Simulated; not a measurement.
# Angle-resolved view of the (001) face of WSi2 (12-atom slab), part 3 of 3

Aim: the bands that angle-resolved photoemission would see on the (001) face of WSi2 (12-atom slab), and the vacuum level. Spin–orbit coupling is left out of the bands unless a step names it.

DFT, PBE, plane-wave PAW, default files, scalar-relativistic.

So far, work function, upper face (eV): step 2 (relaxing the atoms) 4.49.

### 3. Layer-resolved bands, DOS and potential (continued)

Share of each shell in the spectrum's area (%), by photon energy:

| shell | 21.2 eV | 150 eV | 1486.7 eV | 5950 eV | 9251.7 eV |
| --- | --- | --- | --- | --- | --- |
| Si 3s | 2.1 | 33.5 | 16.9 | 16.2 | 18.3 |
| Si 3p | 3.1 | 49.1 | 3.8 | 0.7 | 0.5 |
| W 6s | 0.0 | 0.9 | 1.6 | 4.7 | 7.7 |
| W 5d | 94.2 | 16.4 | 77.3 | 77.5 | 72.3 |

Cross sections used, in Mb an electron:

| shell | 21.2 eV | 150 eV | 1486.7 eV | 5950 eV | 9251.7 eV |
| --- | --- | --- | --- | --- | --- |
| Si 3s | 0.13 | 0.041 | 5.3e-4 | 1.6e-5 | 4.8e-6 |
| Si 3p | 0.15 | 0.034 | 8.8e-5 | 7.5e-7 | 1.4e-7 |
| W 6s | 0.033 | 0.0060 | 2.4e-4 | 2.2e-5 | 9.4e-6 |
| W 5d | 5.5 | 0.012 | 0.0015 | 4.8e-5 | 1.2e-5 |

Regions along c: top from 19.1 to 26.3 Å, middle from 12.0 to 18.4 Å.

States with weight above 0.08 nearest the zero at M of the zone, within the window kept, -8.0 to 3.0 eV (levels that the program groups as degenerate share a row):

| E (eV) | weight, total | weight, top | weight, middle |
| --- | --- | --- | --- |
| -5.24 | 2.00 | 0.54 | 0.37 |
| -3.88 | 2.00 | 0.41 | 1.04 |
| -3.78 | 2.00 | 0.88 | 0.20 |
| -3.73 | 2.00 | 0.91 | 0.13 |
| -2.69 | 2.00 | 0.34 | 1.30 |
| -2.10 | 2.00 | 0.54 | 0.81 |
| -1.78 | 2.00 | 0.77 | 0.27 |
| -1.67 | 2.00 | 0.27 | 1.37 |
| 0.27 | 2.00 | 0.57 | 0.71 |
| 2.17 | 2.00 | 0.56 | 0.82 |

States with weight above 0.08 nearest the zero at Γ of the zone, within the window kept, -8.0 to 3.0 eV (levels that the program groups as degenerate share a row):

| E (eV) | weight, total | weight, top | weight, middle |
| --- | --- | --- | --- |
| -1.50 | 2.00 | 0.56 | 0.77 |
| -0.47 | 2.00 | 0.51 | 0.92 |
| 0.35 | 2.00 | 0.55 | 0.68 |
| 0.72 | 1.00 | 0.43 | 0.05 |
| 0.83 | 1.00 | 0.31 | 0.37 |
| 0.85 | 1.00 | 0.44 | 0.11 |
| 0.85 | 1.00 | 0.45 | 0.06 |
| 0.93 | 1.00 | 0.19 | 0.62 |
| 1.00 | 1.00 | 0.06 | 0.88 |
| 1.33 | 2.00 | 0.60 | 0.68 |

States with weight above 0.08 nearest the zero at X of the zone, within the window kept, -8.0 to 3.0 eV (levels that the program groups as degenerate share a row):

| E (eV) | weight, total | weight, top | weight, middle |
| --- | --- | --- | --- |
| -3.29 | 2.00 | 0.40 | 0.93 |
| -2.56 | 2.00 | 0.91 | 0.15 |
| -2.55 | 2.00 | 0.24 | 1.46 |
| -2.50 | 2.00 | 0.09 | 1.75 |
| -2.00 | 2.00 | 0.99 | 0.01 |
| -0.37 | 2.00 | 0.13 | 1.61 |
| -0.27 | 2.00 | 0.92 | 0.12 |
| -0.11 | 2.00 | 0.85 | 0.23 |
| 2.72 | 2.00 | 0.39 | 1.13 |
| 2.88 | 2.00 | 0.62 | 0.74 |

The largest force component on a free atom is 0.050 eV/Å, a little over the usual target of 0.03 eV/Å. At the Fermi level the DOS is 4.49 states/eV a cell, and on the broadened curves W 5d holds 63 % of the total there.

### 4. Core levels by total-energy differences

System of this step: Si2W. The cell holds 48 atoms: 32 Si and 16 W. Its edges and angles: a = 6.428 Å, b = 6.428 Å, c = 30.333 Å, α = 90.0°, β = 90.0°, γ = 90.0°. It derives from Si2W. How the cell was made: stoichiometric; both faces alike. Regions: L1, 4 atoms (4 Si); L2, 4 atoms (4 W); L3, 4 atoms (4 Si); mid, 8 atoms (8 Si); rest, 28 atoms (16 Si and 12 W). Vacuum lies along c.

XPS shifts tell sites apart. Each chosen atom gets a core hole in a self-consistent pass of its own, in a cell repeated 2×2×1 to part the hole from its images.

Contents of input.yaml:

```yaml
crystal:
  lattice:
    - [6.4276, 0.0, 0.0]
    - [0.0, 6.4276, 0.0]
    - [0.0, 0.0, 30.33341494]
  atoms:
    - { symbol: Si_h, position: [0.25, 0.25, 0.7358604125] }
    - { symbol: Si, position: [0.25, 0.75, 0.7358604125] }
    - { symbol: Si, position: [0.75, 0.25, 0.7358604125] }
    - { symbol: Si, position: [0.75, 0.75, 0.7358604125] }
    - { symbol: W_h, position: [0.5, 0.5, 0.6934618814] }
    - { symbol: W, position: [0.5, 1.0, 0.6934618814] }
    - { symbol: W, position: [1.0, 0.5, 0.6934618814] }
    - { symbol: W, position: [1.0, 1.0, 0.6934618814] }
    - { symbol: Si_h, position: [0.25, 0.25, 0.6514808769] }
    - { symbol: Si, position: [0.25, 0.75, 0.6514808769] }
    - { symbol: Si, position: [0.75, 0.25, 0.6514808769] }
    - { symbol: Si, position: [0.75, 0.75, 0.6514808769] }
    - { symbol: Si, position: [0.5, 0.5, 0.6083963858] }
    - { symbol: Si, position: [0.5, 1.0, 0.6083963858] }
    - { symbol: Si, position: [1.0, 0.5, 0.6083963858] }
    - { symbol: Si, position: [1.0, 1.0, 0.6083963858] }
    - { symbol: W, position: [0.25, 0.25, 0.564531969] }
    - { symbol: W, position: [0.25, 0.75, 0.564531969] }
    - { symbol: W, position: [0.75, 0.25, 0.564531969] }
    - { symbol: W, position: [0.75, 0.75, 0.564531969] }
    - { symbol: Si_h, position: [0.5, 0.5, 0.521863431] }
    - { symbol: Si, position: [0.5, 1.0, 0.521863431] }
    - { symbol: Si, position: [1.0, 0.5, 0.521863431] }
    - { symbol: Si, position: [1.0, 1.0, 0.521863431] }
    - { symbol: Si, position: [0.25, 0.25, 0.478136569] }
    - { symbol: Si, position: [0.25, 0.75, 0.478136569] }
    - { symbol: Si, position: [0.75, 0.25, 0.478136569] }
    - { symbol: Si, position: [0.75, 0.75, 0.478136569] }
    - { symbol: W, position: [0.5, 0.5, 0.435468031] }
    - { symbol: W, position: [0.5, 1.0, 0.435468031] }
    - { symbol: W, position: [1.0, 0.5, 0.435468031] }
    - { symbol: W, position: [1.0, 1.0, 0.435468031] }
    - { symbol: Si, position: [0.25, 0.25, 0.3916036142] }
    - { symbol: Si, position: [0.25, 0.75, 0.3916036142] }
    - { symbol: Si, position: [0.75, 0.25, 0.3916036142] }
    - { symbol: Si, position: [0.75, 0.75, 0.3916036142] }
    - { symbol: Si, position: [0.5, 0.5, 0.3485191231] }
    - { symbol: Si, position: [0.5, 1.0, 0.3485191231] }
    - { symbol: Si, position: [1.0, 0.5, 0.3485191231] }
    - { symbol: Si, position: [1.0, 1.0, 0.3485191231] }
    - { symbol: W, position: [0.25, 0.25, 0.3065381186] }
    - { symbol: W, position: [0.25, 0.75, 0.3065381186] }
    - { symbol: W, position: [0.75, 0.25, 0.3065381186] }
    - { symbol: W, position: [0.75, 0.75, 0.3065381186] }
    - { symbol: Si, position: [0.5, 0.5, 0.2641395875] }
    - { symbol: Si, position: [0.5, 1.0, 0.2641395875] }
    - { symbol: Si, position: [1.0, 0.5, 0.2641395875] }
    - { symbol: Si, position: [1.0, 1.0, 0.2641395875] }
kpoints:
  mp_grid: { grid: [6, 6, 1] }
scf:
  occupations: { method: fermi_dirac, width: 0.05 }
  n_extra_bands: 11
hamiltonian:
  xc: pbe
  pseudopotentials: { kind: paw }
output:
  forces: true
  write_potential: true
  volumetric_format: []
  core_levels:
    shells: { W_h: "4f", Si_h: "2p" }
    counted_from: fermi_level
    add_spin: always
```

Command:

```console
$ dft run input.yaml --threads 4 --pin off --max-ram 14336MiB --backend cpu --events-out ev --progress --plain --runs-dir out
```

Numbers of over 12 decimals in the logs are rounded to 6 here.

What it wrote:

```text
[...]
Crystal: 48 atoms, lattice volume = 1253.196 Å³
Basis set: ecut = 420 eV, 24449 PW (Γ), exchange–correlation on 90×90×432 points (8 copies of the dense FFT grid, shifted against one another)
Bands: 187, of which v1, the nominal top of the filled ones, is band 176 counted from 1 (175 counted from 0)
Symmetry: 2 space group operations
[...]
k-points: 13 of 36 (time reversal used)
[...]
SCF iter   1: F=—  HF=-186506.454871 eV  |F-HF|=—  |Δ(HF+E_count)|=         —  Δρ=4.62e-3  dr2=7.24e-1  ethr=1.77e-3  ⟨swp⟩=9.8  Hψ=14263  notcnv=0
[...]
SCF iter   9: F=-186506.409113 eV  HF=-186506.409113 eV  |F-HF|=3.20e-8  |Δ(HF+E_count)|=   5.56e-7  Δρ=1.36e-6  dr2=8.41e-8  ethr=2.84e-11  ⟨swp⟩=18.3  Hψ=25569  notcnv=0
SCF 1 converged in 9 iterations: F = -186506.409113 eV  dr2 = 8.41e-8
[...]
WARN: The input density's exchange-correlation potential varies sharply where the density is thin. Do not read a vacuum level from v_tot or v_xc, or from such a field of the output density. On a cell that repeats whose density bears no net charge and no dipole along the vacuum's axis use v_es (v_loc + v_h of the components); under efield.dipole_correction with no amplitude use v_es + v_field, which holds any external [...]
── core hole 1/4: 2p of Si_h 0 ──
── 2p of Si_h 0: 98.938 eV over the cell without the hole, in 16 iterations ──
── core hole 2/4: 4f of W_h 4 ──
── 4f of W_h 4: 31.945 eV over the cell without the hole, in 16 iterations ──
── core hole 3/4: 2p of Si_h 8 ──
── 2p of Si_h 8: 99.595 eV over the cell without the hole, in 16 iterations ──
── core hole 4/4: 2p of Si_h 20 ──
── 2p of Si_h 20: 99.639 eV over the cell without the hole, in 14 iterations ──
SCF converged after 9 iterations
Free energy (F): -186506.409113 eV
[...]
Internal energy: -186506.266398 eV  (E = F + TS)
E sigma→0 (E₀):  -186506.337756 eV
Entropy (-TS):   -0.142714 eV (-2.973 meV/atom)
Fermi energy:    6.413537 eV
[...]
--- Forces (eV/Å), atoms counted from 1 ---
  atom   1  Si_h    -0.00000042    -0.00000042    -0.00983021
  atom   2  Si      -0.00000090     0.00000039    -0.00982823
  atom   3  Si       0.00000039    -0.00000090    -0.00982823
  atom   4  Si       0.00000092     0.00000092    -0.00982606
  atom   5  W_h     -0.00000312    -0.00000312     0.01959644
  atom   6  W       -0.00000179     0.00000317     0.01959240
  atom   7  W        0.00000317    -0.00000179     0.01959240
  atom   8  W        0.00000183     0.00000183     0.01958891
  atom   9  Si_h    -0.00000175    -0.00000175    -0.00955063
  atom  10  Si      -0.00000248     0.00000171    -0.00955563
  atom  11  Si       0.00000171    -0.00000248    -0.00955563
  atom  12  Si       0.00000244     0.00000244    -0.00956074
  atom  13  Si       0.00000194     0.00000194    -0.04994663
  atom  14  Si       0.00000271    -0.00000196    -0.05000214
  atom  15  Si      -0.00000196     0.00000271    -0.05000214
  atom  16  Si      -0.00000269    -0.00000269    -0.05005727
  atom  17  W       -0.00012967    -0.00012967     0.24871860
  atom  18  W       -0.00013127     0.00012963     0.24873393
  atom  19  W        0.00012963    -0.00013127     0.24873393
  atom  20  W        0.00013136     0.00013136     0.24874915
  atom  21  Si_h    -0.00000315    -0.00000315     0.07723323
  atom  22  Si      -0.00000274     0.00000315     0.07724824
  atom  23  Si       0.00000315    -0.00000274     0.07724824
  atom  24  Si       0.00000269     0.00000269     0.07726158
  atom  25  Si      -0.00003609    -0.00003609    -0.07724579
  atom  26  Si      -0.00003586     0.00003609    -0.07724718
  atom  27  Si       0.00003609    -0.00003586    -0.07724718
  atom  28  Si       0.00003593     0.00003593    -0.07724857
  atom  29  W       -0.00000524    -0.00000524    -0.24892415
  atom  30  W       -0.00000624     0.00000519    -0.24873656
  atom  31  W        0.00000519    -0.00000624    -0.24873656
  atom  32  W        0.00000621     0.00000621    -0.24854373
  atom  33  Si       0.00002936     0.00002936     0.05000396
  atom  34  Si       0.00002978    -0.00002932     0.05000200
  atom  35  Si      -0.00002932     0.00002978     0.05000200
  atom  36  Si      -0.00002977    -0.00002977     0.05000011
  atom  37  Si       0.00000007     0.00000007     0.00959795
  atom  38  Si      -0.00000023    -0.00000009     0.00955646
  atom  39  Si      -0.00000009    -0.00000023     0.00955646
  atom  40  Si       0.00000021     0.00000021     0.00951389
  atom  41  W        0.00000182     0.00000182    -0.01959137
  atom  42  W        0.00000227    -0.00000178    -0.01959128
  atom  43  W       -0.00000178     0.00000227    -0.01959128
  atom  44  W       -0.00000223    -0.00000223    -0.01959139
  atom  45  Si      -0.00000005    -0.00000005     0.00982147
  atom  46  Si      -0.00000015     0.00000001     0.00982726
  atom  47  Si       0.00000001    -0.00000015     0.00982726
  atom  48  Si       0.00000014     0.00000014     0.00983510
  max |Σ_I F_I| component: 2.43e-6 eV/Å
--- Band table (eV; the first three rows and the last of 13) ---
  k-point 0: bands = [... 172 lower, 6.3016, 6.3016, 6.3016, 6.3016, 6.6820, 6.6820, 6.7600, 6.7600, ... 7 higher]
  k-point 1: bands = [... 172 lower, 6.3378, 6.3464, 6.3674, 6.3890, 6.3961, 6.6402, 6.7275, 6.7443, ... 7 higher]
  k-point 2: bands = [... 172 lower, 6.2010, 6.2010, 6.2080, 6.3935, 6.3935, 6.4204, 6.7503, 6.7733, ... 7 higher]
  k-point 12: bands = [... 172 lower, 6.0344, 6.0344, 6.0344, 6.0344, 7.1650, 7.1650, 7.1650, 7.1650, ... 7 higher]
--- Core levels from the Fermi level (as output.core_levels.counted_from types it; a hole's nearest image at 6.4 Å) ---
  the holes have spin, as output.core_levels.add_spin types it
  atom         alike  shell      binding/eV   shift/eV difference/eV images/eV   SCF
  Si_h 0           1     2p          98.938     +0.000        98.938         –    16
  W_h 4            1     4f          31.945     +0.000        31.945         –    16
  Si_h 8           1     2p          99.595     +0.656        99.595         –    16
  Si_h 20          1     2p          99.639     +0.701        99.639         –    14
  the dataset of Si_h with a 2p hole: scattering error 0.000 eV (0.000 eV in the local channel); free atom: scalar-relativistic, large and small components
  the two lines of Si_h's 2p: 2p1/2 +0.408 eV and 2p3/2 -0.204 eV off its levels, 1 : 2 in strength
  the dataset of W_h with a 4f hole: scattering error 0.074 eV; outside its bounds: its channels together can move a line by 0.076 eV; free atom: scalar-relativistic, large and small components
  the two lines of W_h's 4f: 4f5/2 +1.218 eV and 4f7/2 -0.914 eV off its levels, 3 : 4 in strength
```

Run time: 72 min. Hardware: 4 threads of AMD EPYC (Zen 3), shared host; peak memory 7.3 GiB.

This step gave:

```
free energy             : -186506.4091 eV
energy at zero smearing : -186506.3378 eV
smearing term TS        : 0.1427 eV
symmetry operations     : 2
```

Each level is the free energy with the hole less that without it. The electron goes to the Fermi level, so the difference is a binding energy from E_F. The hole's nearest image is 6.4 Å away.

| atom | region | shell | level (eV) | shift (eV) | j lines (eV) | doubts |
| --- | --- | --- | --- | --- | --- | --- |
| Si1 | layer 1 | 2p | 98.94 | -0.70 | 99.35 / 98.73 | - |
| W5 | layer 2 | 4f | 31.94 | - | 33.16 / 31.03 | dataset error 0.07 eV |
| Si9 | layer 3 | 2p | 99.59 | -0.04 | 100.00 / 99.39 | - |
| Si21 | middle | 2p | 99.64 | +0.00 | 100.05 / 99.44 | - |

Levels of p, d and f shells are means over their two j lines, weighted by degeneracy; the splitting comes from the atom's own solve. Shifts count from the last listed atom of each element.

The Si 2p lines of the listed atoms alone (other atoms of the cell aren't counted), as Gaussians 0.8 eV wide, no depth weighting. The intensity by Si 2p level; read off at these points:

Si 2p level (eV), intensity (%) and a bar:
```
     97.4          0 
     97.6          0 
     97.8          1 
     98.0          3 #
     98.2         10 ###
     98.4         23 #######
     98.6         38 ############
     98.8         54 ################
     99.0         71 #####################
     99.2         90 ###########################
     99.4        100 ##############################
     99.6         92 ############################
     99.8         73 ######################
    100.0         54 ################
    100.2         37 ###########
    100.4         20 ######
    100.6          9 ###
    100.8          3 #
    101.0          1 
    101.2          0 
    101.4          0
```

### 5. Summary of results

```yaml
work_function: 4.51 eV
states_held_at_the_top: 0.72 eV at Γ (43 % on each face); 0.85 eV at Γ (45 % on each face); -2.00 eV at X (49 % on each face)
si_core_shifts_among_the_listed_atoms_from_the_last_listed_one: -0.70 to +0.00 eV
```

**Reading.** The Fermi level of the (001) face of WSi2 (12-atom slab) lies 4.51 eV below the vacuum. 3 levels of weight over 0.3 between −3.0 and 3.0 eV at the labelled points keep to the outer layers (over 36 % in the top region, under 6 % in the middle), as surface states do; of these the nearest to the zero is at 0.72 eV (Γ), an empty state that only inverse or two-photon photoemission would see. Core shifts: Si -0.70 to +0.00 eV. Among the sites run, the most bound Si 2p level is that of Si21 (middle), bonded to 5 Si and 5 W; the least bound, 0.70 eV shallower, that of Si1 (layer 1), bonded to 4 W and 1 Si. At 21.2 eV the valence spectrum has its highest listed peaks within 10.8 eV at 0.3 eV (W 5d), 2.2 eV (W 5d), 3.2 eV (W 5d) and 4.4 eV (W 5d). At 1486.7 eV the valence spectrum has its highest listed peaks within 13 eV at 0.3 eV (W 5d), 2.2 eV (W 5d), 3.2 eV (W 5d) and 4.5 eV (W 5d). The shell named is the one with most of the intensity, cross sections included, not always the one with most states there. Spin–orbit coupling is left out, which matters for the heavy atoms here.

[Logs are printed without paths, hosts, clocks, repeated set-up lines and the standing remarks that a program may print on its own settings, such as how far it seeks lower states.]

[Hosts, paths, dates, database ids (printed as entryN), source tags and the programs' standing remarks are cut or masked in the printed files.]

[Maps of the electrostatic potential energy from the program leave out the sawtooth potential of an applied field or a dipole correction, so their vacuum need not be flat; work functions include it.]
